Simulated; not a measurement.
# Phonon-limited resistivity of Bi2Pd (I4/mmm)

The plan: relax Bi2Pd (I4/mmm), check its phonons, and, if the lattice is stable, compute its Eliashberg function and ρ(T). The first relaxation steps of the session are not shown, so no cell shown is the starting entry, unless a step says so.

Method: DFT PBEsol, scalar-relativistic, plane waves, PAW; PAW set soft_1.

Experimental background.

“Low-temperature thermal expansion of the topological material candidates beta-PtBi2 and beta-Bi2Pd” (2022, arxiv:2204.02327) reports for Bi2Pd, by relaxation calorimetry, low-temperature polynomial fit (quenched self-flux single crystal): Sommerfeld coefficient γ (normal state in 6 kOe, per mole formula unit) 7.37 mJ/(mol K²).

**1. The cell after earlier relaxation steps**

It takes space group I4/mmm (No. 139, tetragonal). The conventional cell has a = 3.362 Å, b = 3.362 Å, c = 12.790 Å, α = 90.00°, β = 90.00°, γ = 90.00°. Nearest to Bi lie 4 Pd at 2.95 Å. Nearest to Pd lie 8 Bi at 2.95 Å. Farther neighbours are not listed.

**2. Tight relaxation**

Residual forces and stress shift phonon frequencies, so the cell is relaxed again, with tight thresholds and the mesh and smearing of this input. Earlier relaxation steps are not shown.

input.yaml

```yaml
crystal:
  lattice:
    - [-1.6809867171, 1.6809867171, 6.3948854473]
    - [1.6809867171, -1.6809867171, 6.3948854473]
    - [1.6809867171, 1.6809867171, -6.3948854473]
  atoms:
    - { symbol: Bi, position: [0.3630623932, 0.3630623932, 0.0] }
    - { symbol: Bi, position: [0.6369376068, 0.6369376068, 0.0] }
    - { symbol: Pd, position: [0.0, 0.0, 0.0] }
kpoints:
  mp_grid: { grid: [12, 12, 12] }
hamiltonian:
  xc: pbesol
  pseudopotentials: { kind: paw, paw: { folder: soft_1 }, xc_functional: pbe }
scf:
  occupations: { method: methfessel_paxton, width: 0.2 }
output:
  forces: true
  stress: true
  eigenvalues: true
  write_density: true
  write_potential: true
  elf: true
  volumetric_format: npy
relax:
  adjacent_minimum: "off"
  f_tol: 0.001
  max_steps: 60
  cell: { stress_tol: 0.01 }
```

The run is started by

```console
$ dft run input.yaml --threads 4 --pin off --max-ram 12288MiB --backend cpu --events-out ev --progress --plain --runs-dir out
```

Numbers of over 12 decimals in the logs are rounded to 6 here.

Output:

```text
[the first part of the log is left out]
  E_paw        = -24764.582695  (= ΣΔE_a)
  E_vpaw       = -1018.596517  (= ΣTr[D̂ρ^β])
  E_aug_tail   = 0.000648  (compensation charges beyond the density's cutoff)
  E_ewald      = -5280.700831
  E_core_change = 0.482114  (= ΣΔE_core)
  E_smearing   = 0.000048  (= −TS)
  E_closure    = 0.000000  (closes the sum)
  Σ components = -31396.343989   (vs F -31396.343989, Δ=0.00e0)
--- Forces (eV/Å), atoms counted from 1 ---
  atom   1  Bi     0.00000000     0.00000000     0.00088528
  atom   2  Bi     0.00000000     0.00000000    -0.00088528
  atom   3  Pd     0.00000000    -0.00000000     0.00000000
  max |Σ_I F_I| component: 1.08e-19 eV/Å
--- Stress (GPa, compression-positive) ---
        0.004829       0.000000       0.000000
        0.000000       0.004829      -0.000000
       -0.000000       0.000000      -0.006190
  P = ⅓ Tr σ = 0.0012 GPa (0.012 kbar)
--- Band table (eV; the first three rows and the last of 163) ---
  k-point 0: bands = ["-70.1286", "-35.9038", "-35.8905", "-35.8905", "-8.6887", "-8.6785", "-8.6107", "-8.5475", "-8.4937", "-8.4937", "-8.4724", "-8.4724", "-8.4506", "-8.4373", "0.8167", "2.8502", "8.1318", "10.5552", "11.2865", "11.2865", "11.7186", "11.8942", "16.4041", "16.9484", "16.9484", "17.6514", "17.6514", "19.2236", "20.5023"]
  k-point 1: bands = ["-70.1285", "-35.9036", "-35.8919", "-35.8919", "-8.6675", "-8.6579", "-8.6028", "-8.5389", "-8.4988", "-8.4933", "-8.4828", "-8.4760", "-8.4579", "-8.4464", "0.9914", "2.9657", "8.3424", "10.5990", "11.1844", "11.3497", "11.7223", "11.7646", "15.5048", "15.8211", "16.4225", "16.8214", "17.7316", "20.5965", "21.7582"]
  k-point 2: bands = ["-70.1281", "-35.9028", "-35.8958", "-35.8956", "-8.6086", "-8.6011", "-8.5825", "-8.5190", "-8.5127", "-8.5089", "-8.4909", "-8.4857", "-8.4789", "-8.4701", "1.5014", "3.3063", "8.9190", "10.7245", "10.8780", "11.3849", "11.5347", "11.7205", "14.0017", "14.5850", "15.3065", "15.5485", "17.9871", "22.0022", "22.7601"]
  k-point 162: bands = ["-70.1286", "-35.9038", "-35.8905", "-35.8905", "-8.6940", "-8.6732", "-8.6216", "-8.5354", "-8.5126", "-8.5126", "-8.4533", "-8.4533", "-8.4472", "-8.4407", "1.5720", "1.6450", "10.0431", "10.5551", "11.3289", "11.3289", "11.7859", "11.8943", "12.9143", "15.9607", "15.9607", "19.2942", "19.2942", "20.4679", "21.5248"]
--- Relaxed structure (1 steps of the walk, 1 accepted, 1 SCFs on fresh bases) ---
  F+E_penalty+E_count = -31396.34398866 eV   max|allowed force component| = 8.853e-4 eV/Å   (the final SCF, on the basis selected at the relaxed cell)
  cell:  # Å, volume = 72.2805 Å³
    - [-1.6809867171, 1.6809867171, 6.3948854473]
    - [1.6809867171, -1.6809867171, 6.3948854473]
    - [1.6809867171, 1.6809867171, -6.3948854473]
  atoms:
    - { symbol: Bi, position: [0.363062, 0.363062, 0.0] }
    - { symbol: Bi, position: [0.6369376068, 0.6369376068, 0.0] }
    - { symbol: Pd, position: [0.0, 0.0, 0.0] }
```

Elapsed: 13 s, on 4 threads of Arm Neoverse V1, shared host; peak memory 0.57 GiB.

Little changed from the start: no atom moved by 0.005 Å and no cell edge by 0.1 %.

This step gave:

```yaml
pressure: 0.001156 GPa
volume_per_atom: 24.09 Å³/atom
metallic_on_mesh: yes
gap_on_the_k_mesh: 0 eV
```

Valence density in the ac plane of the conventional cell at fractional y = 0.000, with atoms of Bi and Pd within 0.2 Å of it. It is the smooth field of the valence electrons, not physical close to the nuclei.

Ten steps, logarithmic in the rise over the least value, from '0' (0 e/Å³) to '9' (14 e/Å³), each cell a mean:
```
99753111123689
55321111112345
11111111111111
00000011100000
00000000000000
00000000000000
33211000001223
76542110113467
88753211124678
77643111123567
33221111111233
11111000001111
11111100111111
54322111112345
87653211123578
88753211124678
65432100012456
22110000000112
00000000000000
00000000000000
00000111100000
22111111111112
76532111112456
99863111124689
```
Columns run along a (3.4 Å), rows up along c (12.8 Å), edges of the conventional cell, whose origin can differ from the input's. Atoms in or near the plane, at fractional coordinates: Bi at (0.00, 0.36), Bi at (0.00, 0.64), Pd at (0.00, 0.00).

Electrostatic potential energy in the ac plane of the conventional cell at fractional y = 0.000, with atoms of Bi and Pd within 0.2 Å of it. With pseudopotentials it is smooth inside the atoms' cores, unlike the true potential.

Ten even steps from '_' (-44 eV) to '@' (17 eV), each cell a mean:
```
____::++%%@@@@@@@@@@##==..__
****##%%@@@@@@@@@@@@@@%%##**
@@@@@@@@@@@@@@@@@@@@@@@@@@@@
@@@@@@@@@@@@@@@@@@@@@@@@@@@@
@@@@@@@@@@@@@@@@@@@@@@@@@@@@
@@@@@@@@@@@@@@@@@@@@@@@@@@@@
####%%%%@@@@@@@@@@@@@@%%####
....--++##@@@@@@@@%%##==::..
____..--**%%@@@@@@%%++::____
....::++##@@@@@@@@%%**==::..
****##%%@@@@@@@@@@@@@@%%##**
@@@@@@@@@@@@@@@@@@@@@@@@@@@@
@@@@@@@@@@@@@@@@@@@@@@@@@@@@
====**##%%@@@@@@@@@@%%##++==
____..==**%%@@@@@@%%**--..__
____..--**%%@@@@@@%%++::____
::--==**%%@@@@@@@@@@%%**==--
%%%%@@@@@@@@@@@@@@@@@@@@%%%%
@@@@@@@@@@@@@@@@@@@@@@@@@@@@
@@@@@@@@@@@@@@@@@@@@@@@@@@@@
@@@@@@@@@@@@@@@@@@@@@@@@@@@@
@@@@@@@@@@@@@@@@@@@@@@@@@@@@
--==**%%@@@@@@@@@@@@@@##++==
____..==%%@@@@@@@@@@##--..__
```
Columns run along a (3.4 Å; values clipped at the 3rd and 97th percentile), rows up along c (12.8 Å), edges of the conventional cell, whose origin can differ from the input's. Atoms in or near the plane, at fractional coordinates: Bi at (0.00, 0.36), Bi at (0.00, 0.64), Pd at (0.00, 0.00).

ELF in the ac plane of the conventional cell at fractional y = 0.000, with atoms of Bi and Pd within 0.2 Å of it. It is the smooth field of the valence electrons, not physical close to the nuclei.

Values, 24 rows by 14 columns, each cell a mean:
```
0.32 0.36 0.42 0.39 0.28 0.20 0.18 0.18 0.19 0.21 0.31 0.41 0.40 0.34
0.38 0.36 0.30 0.25 0.22 0.22 0.23 0.24 0.23 0.22 0.22 0.26 0.32 0.36
0.21 0.21 0.21 0.22 0.24 0.25 0.26 0.26 0.25 0.25 0.23 0.22 0.21 0.21
0.14 0.15 0.17 0.19 0.21 0.22 0.23 0.24 0.23 0.22 0.20 0.18 0.16 0.15
0.10 0.10 0.12 0.13 0.15 0.17 0.19 0.19 0.18 0.17 0.15 0.13 0.11 0.10
0.28 0.26 0.23 0.20 0.17 0.15 0.15 0.15 0.15 0.15 0.18 0.21 0.25 0.27
0.46 0.46 0.45 0.41 0.35 0.25 0.18 0.16 0.19 0.28 0.37 0.42 0.45 0.46
0.26 0.30 0.38 0.44 0.43 0.35 0.25 0.21 0.28 0.38 0.44 0.43 0.35 0.28
0.17 0.14 0.24 0.37 0.41 0.36 0.28 0.25 0.30 0.38 0.41 0.34 0.19 0.14
0.23 0.25 0.32 0.37 0.36 0.32 0.28 0.26 0.29 0.34 0.37 0.36 0.30 0.24
0.34 0.34 0.33 0.32 0.29 0.26 0.23 0.22 0.24 0.27 0.30 0.32 0.33 0.34
0.23 0.23 0.24 0.24 0.22 0.19 0.18 0.17 0.18 0.20 0.23 0.24 0.24 0.23
0.26 0.26 0.26 0.26 0.24 0.21 0.19 0.18 0.19 0.22 0.24 0.26 0.26 0.26
0.34 0.35 0.35 0.34 0.32 0.28 0.25 0.24 0.26 0.30 0.33 0.35 0.35 0.34
0.19 0.20 0.28 0.37 0.38 0.34 0.28 0.26 0.30 0.35 0.39 0.35 0.25 0.19
0.17 0.16 0.26 0.39 0.42 0.36 0.28 0.24 0.30 0.39 0.42 0.36 0.22 0.15
0.35 0.38 0.43 0.45 0.42 0.33 0.23 0.19 0.26 0.37 0.44 0.45 0.41 0.37
0.44 0.43 0.40 0.35 0.28 0.21 0.16 0.15 0.17 0.23 0.31 0.37 0.41 0.43
0.19 0.18 0.17 0.15 0.15 0.15 0.15 0.16 0.15 0.15 0.15 0.16 0.17 0.19
0.10 0.11 0.12 0.15 0.17 0.19 0.20 0.21 0.20 0.18 0.16 0.14 0.12 0.10
0.17 0.17 0.19 0.20 0.22 0.24 0.24 0.25 0.24 0.23 0.22 0.20 0.18 0.17
0.25 0.24 0.23 0.22 0.23 0.25 0.25 0.26 0.25 0.24 0.23 0.22 0.23 0.24
0.41 0.40 0.35 0.28 0.23 0.21 0.21 0.22 0.21 0.21 0.24 0.31 0.37 0.40
0.26 0.31 0.42 0.43 0.30 0.20 0.18 0.17 0.18 0.22 0.34 0.44 0.39 0.29
```
Columns run along a (3.4 Å), rows up along c (12.8 Å), edges of the conventional cell, whose origin can differ from the input's. Atoms in or near the plane, at fractional coordinates: Bi at (0.00, 0.36), Bi at (0.00, 0.64), Pd at (0.00, 0.00).

The largest force is now 8.9e-4 eV/Å and the largest stress component 0.0062 GPa, small enough for phonons.

(Continued in part 2 of 3.)

[Logs are printed without paths, hosts, clocks, repeated set-up lines and the standing remarks that a program may print on its own settings, such as how far it seeks lower states.]

[Hosts, paths, dates, database ids (printed as entryN), source tags and the programs' standing remarks are cut or masked in the printed files.]
